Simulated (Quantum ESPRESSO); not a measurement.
## Ca2Si: pressure against volume, fitted and tested on a withheld row

System: Ca2Si, 2 Ca and 1 Si in the cell, space group Fm-3m. From the study “Ca2Si (Fm-3m): a mode Grüneisen parameter, worked out”.

Method: DFT LDA, scalar-relativistic, plane waves, GBRV ultrasoft pseudopotentials (Quantum ESPRESSO 7.5). Settings shared by all rows: cutoff 50 Ry, 8×8×8 k-mesh, fixed occupations, SCF threshold 1.00e-12 Ry.

Each row is one run; the cell is scaled evenly and the fractional positions agree within 0.0002.

Results; the value marked ? is withheld (times on 4 MPI ranks of Intel Xeon Platinum 8488C (Sapphire Rapids), shared host):

```csv
volume (Å³/atom),pressure (GPa),time
26.88,2.921,14 s
27.738,?,15 s
28.596,-0.009,14 s
29.454,-1.182,15 s
30.312,-2.196,17 s
```

**Question.** Fit the rows given and predict the pressure at volume = 27.738 Å³/atom.

**Law.** The bulk modulus is B = −dP/d ln V, and it changes with volume, so the pressure is fitted as a parabola in u = ln(V/28.596). In symbols, P = c0 + c1 u + c2 u², with pressure in GPa.

**Fit.** Least squares on 4 rows gives c0 = -0.006508, c1 = -42.2775 and c2 = 81.1572.

```csv
volume (Å³/atom),u,computed,fit,computed − fit
26.88,-0.061884,2.921,2.9206,0.0004
28.596,0,-0.009,-0.0065,-0.0025
29.454,0.029563,-1.182,-1.1854,0.0034
30.312,0.058277,-2.196,-2.1947,-0.0013
```

At V = 28.596, where u = 0, the slope gives B = −dP/d ln V = 42.3 GPa. The fit crosses zero pressure at u = -1.5e-4, V = 28.59 Å³/atom.

**Prediction.** At volume = 27.738 Å³/atom, u = -0.030464, so the law predicts 1.3567 GPa. The computed value is 1.349 GPa, 0.0077 below the prediction (0.6 % of it). The row lies between fitted rows, so this is an interpolation.

[Host names and launcher messages were left out of these logs when they were recorded.]

[Logs are printed without paths, hosts, clocks, repeated set-up lines and the standing remarks that a program may print on its own settings, such as how far it seeks lower states.]

[Hosts, paths, dates, database ids (printed as entryN), source tags and the programs' standing remarks are cut or masked in the printed files.]
